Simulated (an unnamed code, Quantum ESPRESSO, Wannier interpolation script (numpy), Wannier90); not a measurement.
# Ta: spin Hall conductivity from Wannier functions, part 3 of 3

Aim: the intrinsic spin Hall conductivity of Ta and its change with filling.

Quantum ESPRESSO and Wannier90; PBE, plane waves, spinors with spin–orbit coupling; Wannier interpolation.

So far. Step 8 (Berry-phase sums): The model follows the run's bands within 1.5 eV of the Fermi energy to 18 meV r.m.s. and 58 meV at worst, inside the 50 and 400 meV that were set as limits. Step 8 (Berry-phase sums): On the meshes from coarse to fine the spin Hall component z:xy at 100 K reads -118, -119 and -118 (hbar/e) S/cm. The last step changes it by under 1 %, so at the Fermi energy the sum has settled for this model.

## Step 9: Spin Hall conductivity by postw90

Level of this step: PBE plane-wave DFT on spinors with spin-orbit coupling, PseudoDojo norm-conserving fully relativistic potentials; Wannier interpolation, rigid bands, intrinsic parts (Wannier90).

postw90 gives one component by its own formula, as a check of size and sign.

Contents of w.win:

```
(the same file with)
berry = true
berry_task = shc
shc_method = qiao
berry_kmesh = 24 24 24
shc_alpha = 1
shc_beta = 2
shc_gamma = 3
kubo_adpt_smr = false
kubo_smr_fixed_en_width = 0.02
fermi_energy_min = 17.4853
fermi_energy_max = 19.4853
fermi_energy_step = 0.1
```

Command:

```sh
$ OMP_NUM_THREADS=1 mpirun -n 2 postw90.x w > shc.out
```

What it wrote:

```text
[excerpt: banners, tables of k-points and intermediate centres left out]
                                    SYSTEM
                                    ------
                              Lattice Vectors (Ang)
                    a_1    -1.651280   1.651280   1.651280
                    a_2     1.651280  -1.651280   1.651280
                    a_3     1.651280   1.651280  -1.651280
                   Unit Cell Volume:      18.01035  (Ang^3)
                        Reciprocal-Space Vectors (Ang^-1)
                    b_1     0.000000   1.902520   1.902520
                    b_2     1.902520   0.000000   1.902520
                    b_3     1.902520   1.902520  -0.000000
 *----------------------------------------------------------------------------*
 |   Site       Fractional Coordinate          Cartesian Coordinate (Ang)     |
 +----------------------------------------------------------------------------+
 | ta   1   0.00000   0.00000   0.00000   |    0.00000   0.00000   0.00000    |
 *----------------------------------------------------------------------------*
 *-------------------------------- POSTW90 -----------------------------------*
 |  Number of Wannier Functions               :                18             |
 |  Number of electrons per state             :                 1             |
 |  Scissor shift applied to conduction bands :             0.000             |
 |  Number of valence bands                   :       not defined             |
 |  Fermi energy     :      21 steps from   17.485 to   19.485 eV             |
 |  Output verbosity (1=low, 5=high)          :                 1             |
 |  Timing Level (1=low, 5=high)              :                 1             |
 |  Optimisation (0=memory, 3=speed)          :                 3             |
[... cut ...]
 +----------------------------------------------------------------------------+
 | Completeness relation is fully satisfied [Eq. (B1), PRB 56, 12847 (1997)]  |
 +----------------------------------------------------------------------------+
 |                  b_k Vectors (Ang^-1) and Weights (Ang^2)                  |
 |                  ----------------------------------------                  |
 |            No.         b_k(x)      b_k(y)      b_k(z)        w_b           |
 |            ---        --------------------------------     --------        |
 +----------------------------------------------------------------------------+
 |                           b_k Directions (Ang^-1)                          |
 |                           -----------------------                          |
 |            No.           x           y           z                         |
 |            ---        --------------------------------                     |
 +----------------------------------------------------------------------------+
 Reading restart information from file w.chk :
 written on   at 19:29:35 ... done
 Reading overlaps from w.mmn in get_AA_R
 Reading spin matrices from w.spn in get_SS_R : Created
 Reading spin matrices from w.spn in get_SHC_R : Created
 Reading overlaps from w.mmn in get_SHC_R
 Properties calculated in module  b e r r y
   * Spin Hall Conductivity
     Qiao's SHC (Phys.Rev.B 98.214402)
     Fermi energy scan
 Calculation started
 Interpolation grid: 24 24 24
 Using fixed smearing
       fixed smearing width    0.020 eV
 Output data files related to Spin Hall conductivity:
   * w-shc-fermiscan.dat
 All done: postw90 exiting
```

T = 0 K, mesh [24, 24, 24]. The spin Hall conductivity, z:xy by shift of the Fermi energy, zero at the Fermi energy typed for the model:

| shift of the Fermi energy (eV) | spin Hall conductivity, z:xy ((hbar/e) S/cm) |
| --- | --- |
| -1.000 | -251 |
| -0.900 | -256 |
| -0.800 | -295 |
| -0.700 | -467 |
| -0.600 | -679 |
| -0.500 | -138 |
| -0.400 | -80.5 |
| -0.300 | -83.9 |
| -0.200 | 89.1 |
| -0.100 | -2.4 |
| 0.000 | -64.2 |
| 0.100 | -130 |
| 0.200 | -59.9 |
| 0.300 | -239 |
| 0.400 | -330 |
| 0.500 | -469 |
| 0.600 | -687 |
| 0.700 | -783 |
| 0.800 | -862 |
| 0.900 | -944 |
| 1.000 | -946 |

The scan is centred on the Fermi energy typed for the model. At zero temperature and on this coarse mesh it is a rough check: at zero shift it gives -64.2, and the dense sum at 100 K gave -118 for this component, at a Fermi energy moved by -66 meV.

## Step 10: Size in conductance quanta

The volume an atom is 18.01 Å³, and its cube root, d = 2.62 Å, serves as a length scale. One conductance quantum over that length gives (e²/h)/d = 3.874×10⁻⁵ S / 2.62×10⁻⁸ cm = 1479 S/cm. The computed -118 (ħ/e) × S/cm is -0.08 of that. For a sample with a resistivity of 50 μΩ cm (σ = 2×10⁴ S/cm, a value assumed for the example) the spin Hall angle, θ = (2e/ħ) σ_s/σ, would be 2 × -118/20000 = -1.2 %; authors who leave out the factor 2 quote half of that.

## Step 11: Summary of results

```
spin Hall conductivity z:xy (spin:current,field) at 100 K                       : -118 (hbar/e) S/cm
orbital Hall conductivity z:xy at 100 K, atom-centred L of all projected shells : 4117 (hbar/e) S/cm
Wannier functions                                                               : 18, miss along the path 18 meV r.m.s. near the Fermi energy
```

What this shows: The spin Hall conductivity z:xy is -118 (hbar/e) S/cm. Along the transition series the intrinsic spin Hall conductivity tends to be negative up to about seven s and d electrons an atom and positive beyond, following the sign of L·S. This crystal has 5, and its sign follows the trend. Only the intrinsic part is computed; wherever there are carriers, scattering adds side-jump and skew parts of either sign.

[Logs and program files are shortened in this print: banners, set-up blocks, solver, clock and traceback lines can be left out without a mark of their own.]

[Logs are printed without paths, hosts, clocks, repeated set-up lines and the standing remarks that a program may print on its own settings, such as how far it seeks lower states.]

[Hosts, paths, dates, database ids (printed as entryN), source tags and the programs' standing remarks are cut or masked in the printed files.]

[Where a cell is said to come from a database of computed structures, the database is the Materials Project.]

[Lattice constants of own cells that a recipe calls measured were typed without a cited source.]

[This study's Quantum ESPRESSO runs used version 7.5.]
